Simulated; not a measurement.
# Bands by layer and vacuum level of the (111) face of CsCl-type TiAl (slab Ti9Al8), part 2 of 3

Wanted: the bands by layer, the work function or ionisation potential, and valence spectra of the (111) face of CsCl-type TiAl (slab Ti9Al8).

DFT, PBEsol, plane-wave PAW, default files, scalar-relativistic (the session's first sound run).

So far, work function, upper face (eV): step 2 (relaxation) 3.25.

## (3) Layer-resolved bands, DOS and potential

The main run: bands along the zone's path, each state's share in the top and middle regions, the DOS and the planar potential.

Contents of input.yaml:

```yaml
crystal:
  lattice:
    - [4.4958754245, 0.0, 0.0]
    - [2.2479377122, 3.8935423298, 0.0]
    - [0.0, 0.0, 27.6834676494]
  atoms:
    - { symbol: Ti, position: [0.0, 0.0, 0.7553595876] }
    - { symbol: Al, position: [0.3333333333, 0.3333333333, 0.7355387746] }
    - { symbol: Ti, position: [0.6666666667, 0.6666666667, 0.7009796557] }
    - { symbol: Al, position: [0.0, 0.0, 0.6622942999] }
    - { symbol: Ti, position: [0.3333333333, 0.3333333333, 0.6313311518] }
    - { symbol: Al, position: [0.6666666667, 0.6666666667, 0.599451059] }
    - { symbol: Ti, position: [0.0, 0.0, 0.566300706] }
    - { symbol: Al, position: [0.3333333333, 0.3333333333, 0.533150353] }
    - { symbol: Ti, position: [0.6666666667, 0.6666666667, 0.5] }
    - { symbol: Al, position: [0.0, 0.0, 0.466849647] }
    - { symbol: Ti, position: [0.3333333333, 0.3333333333, 0.433699294] }
    - { symbol: Al, position: [0.6666666667, 0.6666666667, 0.400548941] }
    - { symbol: Ti, position: [0.0, 0.0, 0.3686688482] }
    - { symbol: Al, position: [0.3333333333, 0.3333333333, 0.3377057001] }
    - { symbol: Ti, position: [0.6666666667, 0.6666666667, 0.2990203443] }
    - { symbol: Al, position: [0.0, 0.0, 0.2644612254] }
    - { symbol: Ti, position: [0.3333333333, 0.3333333333, 0.2446404124] }
kpoints:
  mp_grid: { grid: [12, 12, 1] }
scf:
  occupations: { method: fermi_dirac, width: 0.05 }
  n_extra_bands: 17
hamiltonian:
  xc: pbesol
  pseudopotentials: { kind: paw }
output:
  forces: true
  write_potential: true
  volumetric_format: []
  dos:
    projected:
      site_lists:
        layer_1: [0]
        layer_2: [1]
        layer_3: [2]
        middle: [7, 8, 9]
        other_layers: [3, 4, 5, 6, 10, 11, 12, 13, 14, 15, 16]
    de: 0.05
    e_range: [-30, 12]
    method: { smearing: { sigma: 0.15, scheme: gaussian } }
  eigenstates:
    kpoints:
      - [-0.33333333, 0.33333333, 0.0]
      - [-0.375, 0.3125, 0.0]
      - [-0.41666667, 0.29166667, 0.0]
      - [-0.45833333, 0.27083333, 0.0]
      - [0.5, 0.25, 0.0]
      - [0.45833333, 0.22916667, 0.0]
      # [... 30 more points ...]
      - [-0.375, 0.25, 0.0]
      - [-0.35416667, 0.29166667, 0.0]
    e_range: [-8.0, 4.0]
    unfold:
      supercell_matrix: [[1, 0, 0], [0, 1, 0], [0, 0, 1]]
      layers:
        axis: 3
        edges: [0.10015, 0.318363, 0.426276, 0.573724, 0.681635, 0.899848]
```

Command:

```
$ dft run input.yaml --threads 4 --pin off --max-ram 14336MiB --backend cpu --events-out ev --progress --plain --runs-dir out
```

Numbers of over 12 decimals in the logs are rounded to 6 here.

The program printed:

```text
[...]
Crystal: 17 atoms, lattice volume = 484.596 Å³
Basis set: ecut = 420 eV, 9459 PW (Γ), exchange–correlation on 64×64×384 points (8 copies of the dense FFT grid, shifted against one another)
Bands: 83, of which v1, the nominal top of the filled ones, is band 66 counted from 1 (65 counted from 0)
Symmetry: 12 space group operations
[...]
k-points: 19 of 144
[...]
SCF iter   1: F=—  HF=-26461.418038 eV  |F-HF|=—  |Δ(HF+E_count)|=         —  Δρ=5.44e-3  dr2=4.09e-1  ethr=1.77e-3  ⟨swp⟩=7.7  Hψ=7131  notcnv=0
[...]
SCF iter   8: F=-26461.394344 eV  HF=-26461.394344 eV  |F-HF|=1.64e-8  |Δ(HF+E_count)|=   4.87e-9  Δρ=1.81e-6  dr2=3.22e-8  ethr=7.58e-11  ⟨swp⟩=17.4  Hψ=13114  notcnv=0
SCF 1 converged in 8 iterations: F = -26461.394344 eV  dr2 = 3.22e-8
[...]
NSCF: frozen V_eff on 38 k-points
[...]
SCF converged after 8 iterations
Free energy (F): -26461.394344 eV
[...]
Internal energy: -26461.220425 eV  (E = F + TS)
E sigma→0 (E₀):  -26461.307384 eV
Entropy (-TS):   -0.173919 eV (-10.231 meV/atom)
Fermi energy:    5.064529 eV
[...]
--- Forces (eV/Å), atoms counted from 1 ---
  atom   1  Ti    -0.00000000     0.00000000     0.00181134
  atom   2  Al    -0.00000000     0.00000000    -0.00496140
  atom   3  Ti     0.00000000    -0.00000000     0.00230809
  atom   4  Al     0.00000000    -0.00000000    -0.00509546
  atom   5  Ti     0.00000000    -0.00000000     0.00131529
  atom   6  Al     0.00000000     0.00000000     0.11169197
  atom   7  Ti    -0.00000000    -0.00000000    -0.23644470
  atom   8  Al    -0.00000000    -0.00000000    -0.13222492
  atom   9  Ti     0.00000000     0.00000000     0.00000000
  atom  10  Al     0.00000000    -0.00000000     0.13222492
  atom  11  Ti     0.00000000     0.00000000     0.23644470
  atom  12  Al    -0.00000000    -0.00000000    -0.11169197
  atom  13  Ti    -0.00000000     0.00000000    -0.00131529
  atom  14  Al    -0.00000000     0.00000000     0.00509546
  atom  15  Ti    -0.00000000     0.00000000    -0.00230809
  atom  16  Al     0.00000000    -0.00000000     0.00496140
  atom  17  Ti     0.00000000    -0.00000000    -0.00181134
  max |Σ_I F_I| component: 4.92e-17 eV/Å
--- Band table (eV; the first three rows and the last of 19) ---
  k-point 0: bands = [... 62 lower, 4.3721, 4.8851, 4.9405, 5.0894, 5.3411, 5.6310, 5.6310, 5.6947, ... 13 higher]
  k-point 1: bands = [... 62 lower, 4.4002, 5.0376, 5.0648, 5.2103, 5.3174, 5.4949, 5.4975, 5.7026, ... 13 higher]
  k-point 2: bands = [... 62 lower, 4.4812, 5.0540, 5.2277, 5.3016, 5.3082, 5.4374, 5.4407, 5.6035, ... 13 higher]
  k-point 18: bands = [... 62 lower, 4.6495, 4.8156, 4.8448, 4.8879, 4.8879, 5.0164, 5.0164, 5.1337, ... 13 higher]
```

Elapsed: 49 s, on 4 threads of Arm Neoverse V2, shared host; peak memory 1.9 GiB.

Numbers from this step:

| Quantity | Value |
| --- | --- |
| Fermi energy | 5.065 eV |
| zero of energy | Fermi level |
| share of occupied states in no projected shell | 0.0142 of the occupied states in the window |
| DOS at the Fermi level | 21.00 states/eV/cell |
| work function, upper face | 3.254 eV |
| work function, lower face | 3.254 eV |

A(k,E), total over k along the path and E. Zero: Fermi level.

Values in eV⁻¹, 12 rows by 16 columns, each cell a mean:
```
10.9 11.5 11.4 11.1 10.3  9.4  9.0  9.2  9.8 10.9 12.1 12.4 12.0 12.1 11.9 10.9
10.9 10.9  9.6  7.7  6.1  5.5  5.6  5.6  5.5  6.5  7.7  9.5 10.6 10.5 10.7 10.9
 7.6  7.0  6.5  6.1  5.7  5.6  5.7  5.6  5.6  5.9  6.6  6.9  7.1  7.3  7.5  7.6
 4.6  5.2  5.6  5.5  6.0  7.2  8.1  7.8  6.6  5.7  5.9  6.4  6.6  6.2  5.2  4.6
 3.4  3.7  4.7  5.9  7.1  7.1  6.1  6.5  7.4  7.5  6.9  6.3  6.0  4.8  3.7  3.4
 3.9  4.0  4.1  4.7  4.8  4.5  5.1  4.9  4.4  3.9  2.9  2.4  2.3  3.5  3.9  3.9
 3.7  3.3  2.9  2.1  2.1  2.1  1.7  1.8  2.2  2.1  2.0  1.7  1.7  1.8  2.9  3.7
 1.8  1.8  2.2  2.7  1.9  1.2  1.0  1.1  1.4  2.4  2.7  2.5  2.2  2.2  2.0  1.8
 3.3  3.9  3.3  2.1  1.3  1.1  1.1  1.1  1.2  1.6  2.6  3.1  3.2  3.3  3.6  3.3
 5.1  3.3  1.8  1.4  1.2  1.2  1.2  1.2  1.2  1.3  1.7  2.8  2.9  3.1  3.7  5.1
 1.5  1.9  1.5  1.2  1.2  1.2  1.2  1.2  1.2  1.2  1.3  1.9  3.1  3.0  2.4  1.4
 0.3  0.9  1.6  1.2  1.1  1.1  1.0  1.0  1.1  1.2  1.4  1.5  0.7  0.5  0.4  0.3
```
Columns: k along the path (Å⁻¹) from 0 to 2.20; rows upwards: E (eV) from -7.7 to 0.876.

A(k,E), top over k along the path and E. Zero: Fermi level.

Values in eV⁻¹, 12 rows by 16 columns, each cell a mean:
```
1.86 2.18 2.17 2.05 1.90 1.58 1.38 1.44 1.73 1.96 2.08 2.15 2.12 2.16 2.07 1.82
2.30 2.28 2.05 1.68 1.38 1.39 1.45 1.44 1.35 1.45 1.71 1.98 2.14 2.06 2.13 2.28
1.73 1.52 1.40 1.50 1.69 1.82 1.88 1.86 1.78 1.65 1.61 1.66 1.71 1.78 1.79 1.75
0.85 1.07 1.24 1.11 1.03 1.11 1.20 1.17 1.06 1.02 1.18 1.31 1.29 1.14 0.94 0.83
0.72 0.74 0.87 1.19 1.45 1.39 1.18 1.26 1.46 1.38 1.04 0.75 0.67 0.70 0.70 0.71
0.67 0.62 0.60 0.61 0.55 0.59 0.74 0.68 0.54 0.52 0.46 0.40 0.39 0.48 0.60 0.67
0.49 0.43 0.35 0.25 0.26 0.27 0.24 0.25 0.28 0.26 0.30 0.33 0.32 0.33 0.41 0.49
0.30 0.32 0.38 0.38 0.27 0.19 0.16 0.17 0.22 0.33 0.41 0.44 0.43 0.42 0.37 0.30
0.80 0.73 0.51 0.35 0.24 0.20 0.20 0.20 0.21 0.29 0.41 0.58 0.65 0.68 0.75 0.80
0.39 0.34 0.32 0.30 0.27 0.27 0.27 0.27 0.27 0.27 0.32 0.37 0.41 0.41 0.39 0.39
0.09 0.16 0.23 0.24 0.28 0.29 0.28 0.28 0.29 0.26 0.24 0.21 0.20 0.18 0.13 0.09
0.03 0.06 0.13 0.18 0.22 0.22 0.20 0.21 0.22 0.21 0.16 0.10 0.05 0.04 0.04 0.03
```
Columns: k along the path (Å⁻¹) from 0 to 2.20; rows upwards: E (eV) from -7.7 to 0.876.

A(k,E), middle over k along the path and E. Zero: Fermi level.

Values in eV⁻¹, 12 rows by 16 columns, each cell a mean:
```
3.14 3.07 3.05 3.00 2.71 2.56 2.51 2.52 2.64 2.99 3.51 3.66 3.51 3.51 3.45 3.22
2.69 2.65 2.27 1.78 1.36 1.14 1.18 1.16 1.16 1.43 1.73 2.36 2.79 2.81 2.78 2.71
1.72 1.68 1.60 1.30 0.94 0.74 0.74 0.73 0.81 1.07 1.43 1.55 1.56 1.53 1.56 1.70
1.35 1.34 1.28 1.42 1.74 2.17 2.52 2.41 1.97 1.60 1.42 1.37 1.42 1.61 1.51 1.36
0.89 1.00 1.26 1.43 1.60 1.77 1.52 1.62 1.79 1.87 2.04 2.17 2.15 1.39 0.99 0.89
0.86 1.01 1.16 1.50 1.65 1.40 1.46 1.43 1.42 1.26 0.90 0.72 0.69 1.15 1.05 0.86
1.23 1.08 1.00 0.74 0.71 0.73 0.64 0.66 0.77 0.73 0.60 0.39 0.35 0.42 0.88 1.23
0.53 0.48 0.49 0.72 0.56 0.37 0.32 0.33 0.43 0.67 0.72 0.67 0.55 0.55 0.56 0.54
0.60 0.88 1.00 0.61 0.37 0.31 0.31 0.31 0.32 0.47 0.75 0.78 0.86 0.90 0.89 0.63
1.75 1.16 0.56 0.37 0.28 0.27 0.27 0.27 0.27 0.31 0.50 0.89 0.75 0.77 1.01 1.72
0.59 0.56 0.41 0.34 0.31 0.30 0.28 0.29 0.31 0.31 0.39 0.53 1.13 1.17 1.01 0.60
0.11 0.36 0.48 0.27 0.34 0.31 0.27 0.29 0.33 0.32 0.30 0.55 0.28 0.20 0.14 0.11
```
Columns: k along the path (Å⁻¹) from 0 to 2.20; rows upwards: E (eV) from -7.7 to 0.876.

Peaks of A(k,E) at the labelled points: for each region the eleven nearest the zero at most, each over 6 % of that point's highest, and the highest may be left out; weight and spread sum the levels within three half widths or 0.3 eV, so near peaks share levels. Peaks of the spectral function, the first 40 of 90 rows:

```tsv
point	weight on	E (eV)	A (1/eV)	weight near the peak	rms spread of levels (eV)
K	total	-6.08	6.336	6	0.175
K	total	-5.8	6.278	6	0.175
K	total	-5.14	4.11	4	0.3
K	total	-3.9	4.858	4	0.258
K	total	-3.14	4.844	4	0.234
K	total	-2.76	3.305	3	0.187
K	total	-2.16	4.407	3	0.265
K	total	-1.38	6.534	6	0.261
K	total	-0.8	9.295	11	0.391
K	total	-0.16	12.75	10	0.165
K	total	0.62	12.39	14	0.307
K	top	-5.72	0.589	1.083	0.335
K	top	-5.14	1.263	0.984	0.26
K	top	-3.88	0.582	0.523	0.282
K	top	-3.14	0.773	0.716	0.258
K	top	-2.74	0.647	0.979	0.417
K	top	-2.16	0.993	0.699	0.26
K	top	-1.38	1.123	1.133	0.275
K	top	-0.8	2.251	2.366	0.318
K	top	-0.4	2.365	3.336	0.343
K	top	-0.04	2.639	2.571	0.292
K	top	0.92	2.624	1.994	0.156
K	middle	-5.16	0.6	0.585	0.285
K	middle	-3.92	1.789	1.385	0.206
K	middle	-3.12	0.949	0.8	0.254
K	middle	-2.74	0.875	1.149	0.409
K	middle	-2.16	1.156	0.822	0.272
K	middle	-1.38	2.002	1.655	0.217
K	middle	-1.08	1.794	2.051	0.272
K	middle	-0.82	1.829	2.001	0.371
K	middle	-0.18	3.918	2.64	0.215
K	middle	0.6	3.927	4.027	0.231
Γ	total	-6.86	1.837	1	0
Γ	total	-5.94	1.872	1	0
Γ	total	-4.96	1.936	1	0
Γ	total	-3.92	2.213	1	0
Γ	total	-2.72	7.98	8	0.27
Γ	total	-2.28	5.984	8	0.362
Γ	total	-1.5	10.86	8	0.163
Γ	total	-0.7	8.075	6	0.256
```

The DOS has structure finer than the step of the table below, so its rows give means over 0.5 eV, whole bins alone (the curve runs from -10.9 to 0.675 eV). Peaks (eV: height): total -4.92: 8.13; Al 3p -4.92: 1.57, -2.12: 5.87; Al 3s -5.72: 2.63, -4.92: 3.45; Ti 4s -7.72: 1.04, -7.22: 1.03, -6.62: 1.04, -2.83: 1.04.

* holds the states left over by the projection beside any projected weight of its own. Table of DOS by E, zero at the Fermi level; means over each step; values in states/eV/cell:

```tsv
E (eV)	total	Ti 3d	Al 3p	Al 3s	Ti 4s	Ti 4p*
-10.0	0	0	0	0	0	0
-9.5	0.0105	0	3.6e-4	0.00321	0.00691	3.7e-5
-9.0	0.491	6.5e-4	0.0289	0.151	0.307	0.00251
-8.5	1.18	0.00627	0.137	0.377	0.646	0.0111
-8.0	1.58	0.0197	0.265	0.532	0.737	0.0214
-7.5	2.26	0.0554	0.467	0.806	0.897	0.0388
-7.0	2.64	0.112	0.620	1.01	0.842	0.0539
-6.5	3.58	0.242	0.877	1.50	0.879	0.0826
-6.0	4.69	0.532	1.11	2.20	0.731	0.119
-5.5	5.19	0.994	1.18	2.39	0.512	0.119
-5.0	6.39	1.83	1.28	2.75	0.424	0.112
-4.5	3.66	1.10	1.05	1.13	0.338	0.0501
-4.0	3.48	0.956	1.39	0.633	0.448	0.0501
-3.5	4.46	1.12	2.10	0.500	0.655	0.0816
-3.0	8.21	2.76	3.96	0.510	0.830	0.147
-2.5	11.8	4.80	5.48	0.525	0.745	0.212
-2.0	12.3	5.62	5.45	0.441	0.487	0.267
-1.5	12.3	7.12	4.34	0.227	0.249	0.336
-1.0	12.6	8.65	3.00	0.219	0.418	0.357
-0.5	14.7	11.8	1.92	0.0989	0.528	0.407
0.0	20.2	16.8	1.90	0.142	0.812	0.565
```

Sums over each group's atoms; a table of it gives point samples, which can step over narrow peaks. The DOS of the group by E, zero at the Fermi level; 7 of 14 lines; values in states/eV:

```tsv
E (eV)	other layers: Ti 3d	other layers: Al 3p	other layers: Al 3s	middle: Ti 3d	middle: Al 3p	layer 1: Ti 3d	other layers: Ti 4s
-10	0	0	0	0	0	0	0
-9	3.8e-4	0.0179	0.0830	4.1e-5	0.00762	1.1e-4	0.234
-8	0.0121	0.144	0.355	0.00308	0.0905	0.00126	0.544
-7	0.0734	0.376	0.616	0.0154	0.171	0.00520	0.532
-6	0.379	0.723	1.39	0.0864	0.329	0.0218	0.470
-5	1.38	1.02	1.70	0.185	0.278	0.150	0.293
-4	0.677	0.778	0.423	0.163	0.510	0.0513	0.274
-3	1.88	2.44	0.294	0.437	1.16	0.119	0.567
-2	3.82	3.37	0.298	0.617	1.30	0.529	0.283
-1	5.30	1.81	0.168	0.876	0.398	1.37	0.251
0	11.1	1.12	0.0874	2.10	0.349	1.88	0.542
```

This run's widths, added to any smearing of the DOS itself: Gaussian 0.2 eV, Lorentzian 0.05 eV plus 0.08 an eV of depth. Intensity against binding energy, zero at the Fermi level; values in % of the maximum within 13 eV:

```tsv
binding energy (eV)	21.2 eV	60 eV	1486.7 eV	8047.8 eV	9251.7 eV
-1.0	1.08	1.03	1.62	1.36	1.35
-0.5	2.38	2.29	3.08	2.11	2.08
0.0	61.9	58.3	63.6	27.4	26.5
0.5	97.9	99.6	97.0	38.8	37.2
1.0	70.6	72.7	79.2	38.3	37.0
1.5	50.8	45.2	67.7	33.7	32.3
2.0	41.6	38.3	67.1	48.4	47.4
2.5	33.0	28.7	63.4	57.8	57.4
3.0	18.9	15.3	47.9	56.4	56.6
3.5	9.79	8.16	34.7	49.5	49.9
4.0	7.94	6.56	32.8	48.8	49.1
4.5	8.90	7.66	42.5	64.1	64.2
5.0	11.3	10.1	64.3	99.1	99.1
5.5	7.27	6.11	58.2	97.6	97.9
6.0	4.58	3.85	51.3	93.4	94.1
6.5	2.79	2.41	40.8	79.6	80.6
7.0	1.75	1.53	31.8	65.7	66.8
7.5	1.14	1.01	25.4	55.4	56.4
8.0	0.752	0.664	19.2	43.7	44.7
8.5	0.504	0.441	13.8	32.4	33.2
9.0	0.328	0.284	7.93	18.7	19.2
9.5	0.220	0.192	3.73	8.44	8.63
10.0	0.167	0.146	2.10	4.50	4.59
10.5	0.135	0.119	1.42	2.94	2.99
```

Maxima picked by a test of local sharpness, so broad peaks and shoulders can be missing; peaks within 0.45 eV of a curve's cut are left out. Valence peaks, by row:

```tsv
photon energy (eV)	binding energy (eV)	height (% of the maximum within 13 eV)	main shell	its share (%)
21.2	4.95	11.55	Ti 3d	90.67
21.2	0.4	100	Ti 3d	99.3
60	4.95	10.35	Ti 3d	85.12
60	0.5	100	Ti 3d	98.59
1487	5	64.68	Al 3s	70.83
1487	2	67.15	Ti 3d	52.39
1487	1.55	68	Ti 3d	64.26
1487	0.4	100	Ti 3d	82.46
1487	0.2	99.61	Ti 3d	82.71
8048	5.65	98.51	Al 3s	73.95
8048	5.05	100	Al 3s	79.2
8048	2.75	61.8	Ti 4s	52.65
8048	0.85	41.53	Ti 4s	47.3
8048	0.15	41.82	Ti 4s	57.19
9252	5.65	98.96	Al 3s	73.5
9252	5.05	100	Al 3s	78.94
9252	2.75	61.71	Ti 4s	54.68
9252	0.85	40.02	Ti 4s	50.85
9252	0.15	40.33	Ti 4s	61.59
```

The planar mean, electrostatic potential oscillates, so the rows of the table below give means over windows of 1.87 Å about each position, cut where the curve ends. Its maxima inside the range that stand out by 2 % of the span (Å: eV): 9.2: -4.25, 11.1: -4.92, 13.0: -4.81, 14.7: -4.81, 16.6: -4.92, 18.5: -4.25. Its minima: 6.9: -7.22, 10.1: -7.29, 12.3: -6.93, 14.1: -6.91, 15.4: -6.93, 17.6: -7.29, 20.8: -7.22.

From the Fermi level. Table of planar mean, electrostatic potential by z; means over each step:

z (Å), planar mean, electrostatic potential (eV) and a bar from the least value:
```
     0.94       3.25 ##############################
     2.81       3.25 ##############################
     4.68       2.93 #############################
     6.54      -3.97 #######
     8.42      -5.78 ##
    10.29      -6.32 
    12.16      -6.18 
    14.03      -6.17 
    15.90      -6.22 
    17.77      -6.18 
    19.64      -6.23 
    21.50      -2.19 #############
    23.38       3.11 ##############################
    25.25       3.25 ##############################
    27.11       3.25 ##############################
```

Shapes are the site's partial DOS without matrix elements, which overweights lines from ligand s bands. Intensity against emission energy less the core level's binding energy, zero at the Fermi level; read off at these points; values in % of the unpolarised maximum:

```tsv
emission energy less the core level's binding energy (eV)	Ti L-alpha	Al K-beta	Al K-beta, E along x	Al K-beta, E along y	Al K-beta, E along z	Al L2,3
-10.50	0.263	1.14	1.13	1.13	1.14	1.75
-10.00	0.310	1.46	1.46	1.46	1.48	2.60
-9.50	0.374	2.03	2.01	2.01	2.08	4.69
-9.00	0.472	3.10	3.06	3.06	3.19	9.71
-8.50	0.634	4.90	4.85	4.85	5.00	17.2
-8.00	0.911	7.41	7.38	7.38	7.48	25.4
-7.50	1.38	10.5	10.5	10.5	10.6	35.3
-7.00	2.19	14.1	14.1	14.1	14.1	47.5
-6.50	3.59	18.0	18.0	18.0	18.0	65.2
-6.00	5.99	21.7	21.7	21.7	21.7	86.2
-5.50	9.43	24.4	24.6	24.6	24.1	97.7
-5.00	12.7	26.4	26.8	26.8	25.5	97.3
-4.50	12.2	28.9	29.1	29.1	28.3	62.0
-4.00	11.9	36.0	36.2	36.2	35.6	36.7
-3.50	15.3	50.4	51.7	51.7	47.9	27.4
-3.00	27.1	75.1	77.5	77.5	70.2	25.8
-2.50	41.6	96.2	96.1	96.1	96.5	25.1
-2.22	47.5	99.9	98.2	98.2	103	22.9
-2.00	52.2	98.8	96.4	96.4	103	20.9
-1.50	64.1	85.0	82.4	82.4	90.2	13.2
-1.00	80.0	64.5	63.9	63.9	65.6	10.9
-0.50	99.3	44.7	47.0	47.0	39.6	6.56
-0.42	99.8	41.5	44.0	44.0	36.0	5.95
0.00	64.6	23.7	24.7	24.7	20.3	3.64
0.50	11.3	8.59	8.71	8.71	7.82	0.909
1.00	3.67	4.45	4.50	4.50	4.23	0.668
```

Window up to 0.7 eV. Shell moments, by row:

```tsv
element	shell	occupied states an atom	centre of occupied part (eV)	rms width of occupied part (eV)	centre up to the window's top (eV)	rms width up to the window's top (eV)
Ti	4s	0.6127	-4.884	2.6	-4.33	2.941
Ti	4p*	0.151	-2.468	2.145	-1.594	2.236
Ti	3d	3.046	-1.647	1.487	-0.8589	1.545
Al	3s	1.004	-5.326	1.697	-5.242	1.819
Al	3p	2.216	-2.854	1.799	-2.538	1.964
```

Shapes are the site's partial DOS without matrix elements, which overweights lines from ligand s bands. Emission peaks, by row:

```tsv
line	energy (eV)	height (%)
Ti L-alpha	-4.85	12.98
Ti L-alpha	-0.45	100
Al K-beta	-2.2	100
Al K-beta, E along x	-2.25	98.19
Al K-beta, E along y	-2.25	98.19
Al K-beta, E along z	-2.1	104
Al L2,3	-5.15	100
Al L2,3	-2.75	26.39
```

Recipe: projected DOS times atomic cross section and asymmetry factor (unpolarised light, 45° from the beam), occupied states only, Fermi edge at 77 K, a Lorentzian width of 0.05 eV growing by 0.08 eV per eV of binding energy, and a resolution of 0.2 eV. Each atom is damped by exp[−depth/(λ cos θ)], θ = 60° from the normal, λ from the universal curve. Curves are cut 10 eV under the photon energy, above any shell that the free atom's threshold puts out of reach, or at the lower edge of the window: 10.9 eV at 21.2 eV, 10.9 eV at 60 eV, 10.9 eV at 1486.7 eV, 10.9 eV at 8047.8 eV and 10.9 eV at 9251.7 eV. A star in tables and legends marks shells that hold the states left over by the projection (1.4 % of the filled ones), a stand-in for orbitals that the files don't project on. Matrix elements of the solid and inelastic losses aren't modelled, nor non-dipole terms, which matter above 3 keV.

Share of each shell in the spectrum's area (%), by photon energy:

```tsv
shell	21.2 eV	60 eV	1486.7 eV	8047.8 eV	9251.7 eV
Ti 4s	0.5	0.6	16.0	40.0	41.4
Ti 3d	96.7	94.8	38.9	4.2	3.4
Al 3s	1.2	1.6	33.8	51.6	51.4
Al 3p	1.6	2.9	10.0	3.4	3.0
```

Regions along c: top from 18.9 to 24.9 Å, middle from 11.8 to 15.9 Å.

States with weight above 0.08 nearest the zero at K of the zone, within the window kept, -7.8 to 1.0 eV (levels that the program groups as degenerate share a row):

```tsv
E (eV)	weight, total	weight, top	weight, middle
-0.42	1.00	0.43	0.01
-0.41	1.00	0.44	0.00
-0.25	1.00	0.03	0.26
-0.22	1.00	0.02	0.35
-0.18	2.00	0.03	1.53
-0.05	2.00	0.84	0.05
0.07	2.00	0.50	0.05
0.53	1.00	0.15	0.07
0.54	2.00	0.06	0.91
0.55	1.00	0.07	0.46
```

States with weight above 0.08 nearest the zero at Γ of the zone, within the window kept, -7.8 to 1.0 eV (levels that the program groups as degenerate share a row):

```tsv
E (eV)	weight, total	weight, top	weight, middle
-0.69	2.00	0.92	0.01
-0.69	2.00	0.92	0.01
-0.18	1.00	0.27	0.22
-0.12	1.00	0.24	0.21
0.03	1.00	0.22	0.29
0.28	1.00	0.21	0.33
0.57	2.00	0.20	0.64
0.63	1.00	0.12	0.19
0.71	2.00	0.24	0.73
0.89	2.00	0.31	0.37
```

The largest force component on a free atom is 0.005 eV/Å, so the atoms are at rest for these settings too. At the Fermi level the DOS is 21.00 states/eV a cell, and on the broadened curves Ti 3d holds 83 % of the total there.

(Part 2 of 3 ends here.)

[Logs are printed without paths, hosts, clocks, repeated set-up lines and the standing remarks that a program may print on its own settings, such as how far it seeks lower states.]

[Hosts, paths, dates, database ids (printed as entryN), source tags and the programs' standing remarks are cut or masked in the printed files.]

[Maps of the electrostatic potential energy from the program leave out the sawtooth potential of an applied field or a dipole correction, so their vacuum need not be flat; work functions include it.]
